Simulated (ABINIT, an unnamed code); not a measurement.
## MgO (P6_3/mmc): G0W0 on several meshes in ABINIT

Wanted: mesh dependence and cost of G0W0 for MgO (P6_3/mmc).

Method: LDA and many-body steps on it, plane waves, in ABINIT 10.8.3.

## Step 1: The starting structure

The structure is hexagonal, space group P6_3/mmc (No. 194). Conventional cell: a = 3.486 Å, b = 3.486 Å, c = 4.178 Å, α = 90.00°, β = 90.00°, γ = 120.00°. Nearest to Mg lie 5 O at 2.01 to 2.09 Å. O has 5 Mg at 2.01 to 2.09 Å nearest. Farther neighbours and most contacts between anions are not listed.

Structure file:

```cif
data_structure
_symmetry_space_group_name_H-M 'P 1'
_symmetry_Int_Tables_number 1
_cell_length_a 3.4864
_cell_length_b 3.4864
_cell_length_c 4.1780
_cell_angle_alpha 90.000
_cell_angle_beta 90.000
_cell_angle_gamma 120.000
_cell_volume 43.98
loop_
_atom_site_label
_atom_site_type_symbol
_atom_site_fract_x
_atom_site_fract_y
_atom_site_fract_z
_atom_site_occupancy
Mg1 Mg 0.66667 0.33333 0.75000 1
Mg2 Mg 0.33333 0.66667 0.25000 1
O3 O 0.66667 0.33333 0.25000 1
O4 O 0.33333 0.66667 0.75000 1
```

The cell and positions are those that the Materials Project relaxed with its own functionals (PBE, PBE+U or r2SCAN), kept fixed. This is not the form that MgO usually takes at ambient conditions.

## Step 2: Empty states on the mesh, 3×3×4 mesh, 95 bands

This step: ABINIT 10.8.3; DFT, LDA, plane waves, norm-conserving pseudopotentials.

The sums over transitions need many empty states on a uniform mesh; this step solves for them.

File run.abi:

```
acell 3*1.0 Angstrom
rprim 
  3.486377862706 0.000000000024 0.000000000000
  -1.743188931373 3.019291796283 0.000000000000
  0.000000000000 0.000000000000 4.178041220000
ntypat 2
znucl 12 8
natom 4
typat 1 1 2 2
xred 
  0.666666666667 0.333333333333 0.750000000000
  0.333333333333 0.666666666667 0.250000000000
  0.666666666667 0.333333333333 0.250000000000
  0.333333333333 0.666666666667 0.750000000000
pp_dirpath "pseudos"
pseudos "Mg.upf, O.upf"
ecut 38
ngkpt 3 3 4
nshiftk 1
shiftk 0 0 0
kptopt 1
chksymbreak 0
irdden 1
istwfk *1
nband 95
prtvol 0
optdriver 6
gwr_task "HDIAGO"
paral_kgb 0
occopt 1
indata_prefix "in"
outdata_prefix "out"
tmpdata_prefix "tmp"
```

Started as:

```console
> OMP_NUM_THREADS=1 mpirun -n 4 abinit run.abi > log
```

Numbers of over 12 decimals in the logs are rounded to 6 here.

What it wrote:

```text
.Version 10.8.3 of ABINIT. v10.8.2 released Aug 2026.

 Symmetries : space group P6_3/m m c (#194); Bravais hP (primitive hexag.)
[... echo of the input left out ...]
== DATASET  1 ==================================================================
-   mpi_nproc: 4, omp_nthreads: 1 (-1 if OMP is not activated)

--- !DatasetInfo
iteration_state: {dtset: 1, }
dimensions: {natom: 4, nkpt: 9, mband: 95, nsppol: 1, nspinor: 1, nspden: 1, mpw: 3333, }
cutoff_energies: {ecut:  38.0, pawecutdg:  -1.0, }
[...]
Direct band gap semiconductor
 Fundamental gap:     3.366 (eV)
   VBM:     2.920 (eV) at k: [ 0.0000E+00,  0.0000E+00,  0.0000E+00]
   CBM:     6.286 (eV) at k: [ 0.0000E+00,  0.0000E+00,  0.0000E+00]
 Direct gap:         3.366 (eV) at k: [ 0.0000E+00,  0.0000E+00,  0.0000E+00]

== END DATASET(S) ==============================================================
================================================================================

 -outvars: echo values of variables after computation  --------
           etotal      0.0000000000E+00
            nband          95
             nkpt           9
          spgroup         194
 [... the other variables as echoed above ...]

 Calculation completed.
```

Elapsed: 80 s, on 4 MPI ranks of Arm Neoverse V1, shared host; peak memory 2.6 GiB.

This step gave:

```
gap                                                           : 3.366 eV
k of the valence top                                          : 0, 0, 0
k of the conduction bottom                                    : 0, 0, 0
least direct gap                                              : 3.366 eV
k points computed                                             : 9
lowest point of the top converged band, above the valence top : 69.3419 eV
```

On this mesh the gap is 3.366 eV.

The density comes from a self-consistent run that is not shown.

## Step 3: Screening, 3×3×4 mesh, 45 bands, screening to 114.3 eV

The RPA dielectric matrix is built and inverted for each q.

This step: RPA screening on LDA, plane waves, norm-conserving pseudopotentials.

Edit run.abi of step 2 so:

```diff
@@ -22,10 +22,11 @@
 chksymbreak 0
-irdden 1
 istwfk *1
-nband 95
-prtvol 0
-optdriver 6
-gwr_task "HDIAGO"
-paral_kgb 0
 occopt 1
+irdwfk 1
+optdriver 3
+nband 45
+ecuteps 4.2
+inclvkb 2
+awtr 1
+symchi 1
 indata_prefix "in"
```

What it wrote:

```text
.Version 10.8.3 of ABINIT. v10.8.2 released Aug 2026.

 Symmetries : space group P6_3/m m c (#194); Bravais hP (primitive hexag.)
[... echo of the input left out ...]
== DATASET  1 ==================================================================
-   mpi_nproc: 4, omp_nthreads: 1 (-1 if OMP is not activated)

--- !DatasetInfo
iteration_state: {dtset: 1, }
dimensions: {natom: 4, nkpt: 9, mband: 45, nsppol: 1, nspinor: 1, nspden: 1, mpw: 3333, }
cutoff_energies: {ecut:  38.0, pawecutdg:  -1.0, }
electrons: {nelect:   3.20000000E+01, charge:   0.00000000E+00, occopt:   1.00000000E+00, tsmear:   1.00000000E-02, }

 SCREENING: Calculation of the susceptibility and dielectric matrices

 Based on a program developped by R.W. Godby, V. Olevano, G. Onida, and L. Reining.
 Incorporated in ABINIT by V. Olevano, G.-M. Rignanese, and M. Torrent.
.Using double precision arithmetic ; gwpc =  8

[... cell and pseudopotentials left out ...]
--------------------------------------------------------------------------------

 ==== K-mesh for the wavefunctions ====
 Number of points in the irreducible wedge :     9
[... list of points left out ...]
 Together with 24 symmetry operations and time-reversal symmetry
 yields    36 points in the full Brillouin Zone.

 ==== Q-mesh for the screening function ====
 Number of points in the irreducible wedge :     9
[... list of points left out ...]
 Together with 24 symmetry operations and time-reversal symmetry
 yields    36 points in the full Brillouin Zone.

 setmesh: FFT mesh size selected  =    24x   24x   30
          total number of points  =        17280

 vcoul_init : cutoff-mode = AUXILIARY_FUNCTION
 q-points for optical limit:   1
     1)      0.000010    0.000020    0.000030

- screening: taking advantage of time-reversal symmetry
- Maximum band index for partially occupied states nbvw = 16
- Remaining bands to be divided among processors   nbcw = 29
- Number of bands treated by each node ~7

 Number of electrons calculated from density =   32.0000; Expected =   32.0000
 average of density, n =  0.107820
 r_s =    1.3034
 omega_plasma =   31.6742 [eV]

 calculating chi0 at frequencies [eV] :
  1    0.000000E+00    0.000000E+00
  2    0.000000E+00    3.167424E+01

--------------------------------------------------------------------------------
  q-point number  1        q = ( 0.000000, 0.000000, 0.000000) [r.l.u.]
--------------------------------------------------------------------------------
[... chi0 elements left out ...]
 For q-point:  0.000010 0.000020 0.000030
  dielectric constant =   2.9814
  dielectric constant without local fields =   3.1878

  Average fulfillment of the sum rule on Im[epsilon] for q-point    1 :     26.77  [%]
[... wings left out ...]
  q-point number  2        q = ( 0.333333, 0.000000, 0.000000) [r.l.u.]
--------------------------------------------------------------------------------
[... chi0 elements left out ...]
  Average fulfillment of the sum rule on Im[epsilon] for q-point    2 :     36.00  [%]

 [... 7 further q-points ...]
```

It took 9.5 s on 4 MPI ranks; peak memory 0.58 GiB.

Numbers from this step:

| Item | Value |
| --- | --- |
| ε∞ with local fields, on this mesh, along the program's q direction | 2.981 |
| the same without local fields | 3.188 |
| plasma frequency | 31.67 eV |
| plane waves in the screening matrix | 109 |

Local fields lower ε∞ by 6 %. On a Γ-centred mesh this coarse the value itself is usually too large, while a short band sum pulls it down.

## Step 4: 3×3×4

The self-energy is evaluated for the states that the input lists, and the levels follow from it, in one-shot runs by the linearised quasiparticle equation.

This step: G0W0 on LDA, plane waves, norm-conserving pseudopotentials.

Edit run.abi of step 3 so:

```diff
@@ -25,8 +25,15 @@
 irdwfk 1
-optdriver 3
+optdriver 4
 nband 45
+gwcalctyp 0
+ecutsigx 38
+symsigma 1
+nkptgw 1
+kptgw 
+  0.0000000000 0.0000000000 0.0000000000
+bdgw 
+  14 18
 ecuteps 4.2
-inclvkb 2
-awtr 1
-symchi 1
+irdscr 1
+ppmodel 1
 indata_prefix "in"
```

What it wrote:

```text
.Version 10.8.3 of ABINIT. v10.8.2 released Aug 2026.

 Symmetries : space group P6_3/m m c (#194); Bravais hP (primitive hexag.)
[... echo of the input left out ...]
== DATASET  1 ==================================================================
-   mpi_nproc: 4, omp_nthreads: 1 (-1 if OMP is not activated)

--- !DatasetInfo
iteration_state: {dtset: 1, }
dimensions: {natom: 4, nkpt: 9, mband: 45, nsppol: 1, nspinor: 1, nspden: 1, mpw: 3333, }
cutoff_energies: {ecut:  38.0, pawecutdg:  -1.0, }
electrons: {nelect:   3.20000000E+01, charge:   0.00000000E+00, occopt:   1.00000000E+00, tsmear:   1.00000000E-02, }

 SIGMA: Calculation of the GW corrections

 Based on a program developped by R.W. Godby, V. Olevano, G. Onida, and L. Reining.
 Incorporated in ABINIT by V. Olevano, G.-M. Rignanese, and M. Torrent.
.Using double precision arithmetic ; gwpc =  8

[... cell and pseudopotentials left out ...]
--------------------------------------------------------------------------------

 ==== K-mesh for the wavefunctions ====
 Number of points in the irreducible wedge :     9
[... list of points left out ...]
 Together with 24 symmetry operations and time-reversal symmetry
 yields    36 points in the full Brillouin Zone.

 ==== Q-mesh for screening function ====
 Number of points in the irreducible wedge :     9
[... list of points left out ...]
 Together with 24 symmetry operations and time-reversal symmetry
 yields    36 points in the full Brillouin Zone.

 vcoul_init : cutoff-mode = AUXILIARY_FUNCTION
 q-points for optical limit:   1
     1)      0.000010    0.000020    0.000030
 setmesh: FFT mesh size selected  =    36x   36x   48
          total number of points  =        62208

 Number of electrons calculated from density =   32.0000; Expected =   32.0000
 average of density, n =  0.107820
 r_s =    1.3034
 omega_plasma =   31.6742 [eV]

 === KS Band Gaps ===
  >>>> For spin  1
   Minimum direct gap =   3.3664 [eV], located at k-point      :   0.0000  0.0000  0.0000
   Fundamental gap    =   3.3664 [eV], Top of valence bands at :   0.0000  0.0000  0.0000
                                       Bottom of conduction at :   0.0000  0.0000  0.0000
 SIGMA fundamental parameters:
 PLASMON POLE MODEL  1
 number of plane-waves for SigmaX                 3327
 number of plane-waves for SigmaC and W            109
 number of plane-waves for wavefunctions          3327
 number of bands                                    45
 number of independent spin polarizations            1
 number of spinorial components                      1
 number of k-points in IBZ                           9
 number of q-points in IBZ                           9
 number of symmetry operations                      24
 number of k-points in BZ                           36
 number of q-points in BZ                           36
 number of frequencies for dSigma/dE                 9
 frequency step for dSigma/dE [eV]                0.25
 number of omega for Sigma on real axis              0
 max omega for Sigma on real axis  [eV]           0.00
 zcut for avoiding poles [eV]                     0.10

 EPSILON^-1 parameters (SCR file):
 dimension of the eps^-1 matrix on file            109
 dimension of the eps^-1 matrix used               109
 number of plane-waves for wavefunctions          3327
 number of bands                                    45
 number of q-points in IBZ                           9
 number of frequencies                               2
 number of real frequencies                          1
 number of imag frequencies                          1

 matrix elements of self-energy operator (all in [eV])

 Perturbative Calculation

--- !SelfEnergy_ee
iteration_state: {dtset: 1, }
kpoint     : [   0.000,    0.000,    0.000, ]
spin       : 1
KS_gap     :    3.366
QP_gap     :    5.530
Delta_QP_KS:    2.163
data: !SigmaeeData |
     Band     E0 <VxcDFT>   SigX SigC(E0)      Z dSigC/dE  Sig(E)    E-E0       E
       14   2.123 -18.920 -24.451   4.478   0.801  -0.249 -19.763  -0.843   1.280
       15   2.123 -18.920 -24.451   4.478   0.801  -0.249 -19.763  -0.843   1.280
       16   2.920 -19.927 -25.206   4.413   0.804  -0.244 -20.623  -0.696   2.224
       17   6.286 -11.373  -6.894  -2.773   0.859  -0.164  -9.907   1.467   7.753
       18  12.186 -10.863  -5.032  -3.418   0.865  -0.156  -8.776   2.086  14.273

== END DATASET(S) ==============================================================
================================================================================

 -outvars: echo values of variables after computation  --------
           etotal      0.0000000000E+00
            nband          45
             nkpt           9
          spgroup         194
 [... the other variables as echoed above ...]

 Calculation completed.
```

Wall time 2.7 s (4 MPI ranks); peak memory 0.15 GiB; 11 s of CPU time.

This step gave:

```
G0W0 gap on the points computed              : 5.529 eV
starting gap on the mesh                     : 3.366 eV
k of the valence top                         : 0, 0, 0
k of the conduction bottom                   : 0, 0, 0
Z at the valence top                         : 0.804
Z at the conduction bottom                   : 0.859
least direct G0W0 gap on the computed points : 5.529 eV
```

The gap on the mesh goes from 3.37 eV to 5.53 eV, a correction of +2.16 eV.

## Step 5: Empty states on the mesh, 3×3×2 mesh, 49 bands

This step: DFT, LDA, plane waves, norm-conserving pseudopotentials.

Edit run.abi of step 4 so:

```diff
@@ -17,3 +17,3 @@
 ecut 38
-ngkpt 3 3 4
+ngkpt 3 3 2
 nshiftk 1
@@ -22,18 +22,10 @@
 chksymbreak 0
+iscf -2
+irdden 1
 istwfk *1
-occopt 1
-irdwfk 1
-optdriver 4
-nband 45
-gwcalctyp 0
-ecutsigx 38
-symsigma 1
-nkptgw 1
-kptgw 
-  0.0000000000 0.0000000000 0.0000000000
-bdgw 
-  14 18
-ecuteps 4.2
-irdscr 1
-ppmodel 1
+nband 49
+nbdbuf 4
+tolwfr 1e-09
+nstep 60
+prtvol 0
 indata_prefix "in"
```

What it wrote:

```text
.Version 10.8.3 of ABINIT. v10.8.2 released Aug 2026.

 Symmetries : space group P6_3/m m c (#194); Bravais hP (primitive hexag.)
[... echo of the input left out ...]
== DATASET  1 ==================================================================
-   mpi_nproc: 4, omp_nthreads: 1 (-1 if OMP is not activated)

--- !DatasetInfo
iteration_state: {dtset: 1, }
dimensions: {natom: 4, nkpt: 6, mband: 49, nsppol: 1, nspinor: 1, nspden: 1, mpw: 3328, }
cutoff_energies: {ecut:  38.0, pawecutdg:  -1.0, }
[...]
1.02659    1.10891    1.12018    1.12018    1.32881    1.46208    1.46208    1.47682
   1.48008    1.48008    1.62583    1.64532    1.64532    1.67076    1.67076    1.67775
   1.71767
 prteigrs : prtvol=0 or 1, do not print more k-points.

== END DATASET(S) ==============================================================
================================================================================

 -outvars: echo values of variables after computation  --------
            nband          49
             nkpt           6
          spgroup         194
 [... the other variables as echoed above ...]

 Calculation completed.
```

The job ended after 7.7 s (4 MPI ranks; peak memory 0.26 GiB).

Numbers from this step:

```
gap                                                           : 3.366 eV
k of the valence top                                          : 0, 0, 0
k of the conduction bottom                                    : 0, 0, 0
least direct gap                                              : 3.366 eV
k points computed                                             : 6
lowest point of the top converged band, above the valence top : 36.07 eV
```

On this mesh the gap is 3.366 eV.

## Step 6: Screening, 3×3×2 mesh, 45 bands, screening to 114.3 eV

This step: RPA screening on LDA, plane waves, norm-conserving pseudopotentials.

Edit run.abi of step 5 so:

```diff
@@ -22,10 +22,11 @@
 chksymbreak 0
-iscf -2
-irdden 1
 istwfk *1
-nband 49
-nbdbuf 4
-tolwfr 1e-09
-nstep 60
-prtvol 0
+occopt 1
+irdwfk 1
+optdriver 3
+nband 45
+ecuteps 4.2
+inclvkb 2
+awtr 1
+symchi 1
 indata_prefix "in"
```

What it wrote:

```text
.Version 10.8.3 of ABINIT. v10.8.2 released Aug 2026.

 Symmetries : space group P6_3/m m c (#194); Bravais hP (primitive hexag.)
[... echo of the input left out ...]
== DATASET  1 ==================================================================
-   mpi_nproc: 4, omp_nthreads: 1 (-1 if OMP is not activated)

--- !DatasetInfo
iteration_state: {dtset: 1, }
dimensions: {natom: 4, nkpt: 6, mband: 45, nsppol: 1, nspinor: 1, nspden: 1, mpw: 3328, }
cutoff_energies: {ecut:  38.0, pawecutdg:  -1.0, }
electrons: {nelect:   3.20000000E+01, charge:   0.00000000E+00, occopt:   1.00000000E+00, tsmear:   1.00000000E-02, }

 SCREENING: Calculation of the susceptibility and dielectric matrices

 Based on a program developped by R.W. Godby, V. Olevano, G. Onida, and L. Reining.
 Incorporated in ABINIT by V. Olevano, G.-M. Rignanese, and M. Torrent.
.Using double precision arithmetic ; gwpc =  8

[... cell and pseudopotentials left out ...]
--------------------------------------------------------------------------------

 ==== K-mesh for the wavefunctions ====
 Number of points in the irreducible wedge :     6
[... list of points left out ...]
 Together with 24 symmetry operations and time-reversal symmetry
 yields    18 points in the full Brillouin Zone.

 ==== Q-mesh for the screening function ====
 Number of points in the irreducible wedge :     6
[... list of points left out ...]
 Together with 24 symmetry operations and time-reversal symmetry
 yields    18 points in the full Brillouin Zone.

 setmesh: FFT mesh size selected  =    24x   24x   30
          total number of points  =        17280

 vcoul_init : cutoff-mode = AUXILIARY_FUNCTION
 q-points for optical limit:   1
     1)      0.000010    0.000020    0.000030

- screening: taking advantage of time-reversal symmetry
- Maximum band index for partially occupied states nbvw = 16
- Remaining bands to be divided among processors   nbcw = 29
- Number of bands treated by each node ~7

 Number of electrons calculated from density =   32.0000; Expected =   32.0000
 average of density, n =  0.107820
 r_s =    1.3034
 omega_plasma =   31.6742 [eV]

 calculating chi0 at frequencies [eV] :
  1    0.000000E+00    0.000000E+00
  2    0.000000E+00    3.167424E+01

--------------------------------------------------------------------------------
  q-point number  1        q = ( 0.000000, 0.000000, 0.000000) [r.l.u.]
--------------------------------------------------------------------------------
[... chi0 elements left out ...]
 For q-point:  0.000010 0.000020 0.000030
  dielectric constant =   3.0806
  dielectric constant without local fields =   3.2893

  Average fulfillment of the sum rule on Im[epsilon] for q-point    1 :     26.79  [%]
[... wings left out ...]
  q-point number  2        q = ( 0.333333, 0.000000, 0.000000) [r.l.u.]
--------------------------------------------------------------------------------
[... chi0 elements left out ...]
  Average fulfillment of the sum rule on Im[epsilon] for q-point    2 :     36.00  [%]

 [... 4 further q-points ...]
```

Run time: 5.2 s. Hardware: 4 MPI ranks; peak memory 0.48 GiB.

Numbers from this step:

```yaml
eps_infinity_with_local_fields_on_this_mesh_along_the_program_s_q_direction: 3.081
the_same_without_local_fields: 3.289
plasma_frequency: 31.67 eV
plane_waves_in_the_screening_matrix: 109
```

(Continued in part 2 of 2.)

[Paths, hosts, dates, memory and timing lines, banners, echoed tables and standing remarks are left out of the program output.]

[Logs are printed without paths, hosts, clocks, repeated set-up lines and the standing remarks that a program may print on its own settings, such as how far it seeks lower states.]

[Runs of the session that timed out or met a known fault of the program may be left out.]

[Hosts, paths, dates, database ids (printed as entryN), source tags and the programs' standing remarks are cut or masked in the printed files.]

[G0W0 gaps are taken among the corrected bands and points alone; a level outside them can change the order at an edge.]

[Where the unnamed code stands beside ABINIT at settings called matched, ABINIT's density can come from a denser mesh and the files from another edition; pairs whose starting gaps differed by over 0.03 eV were left out, so agreement reads better than it is.]
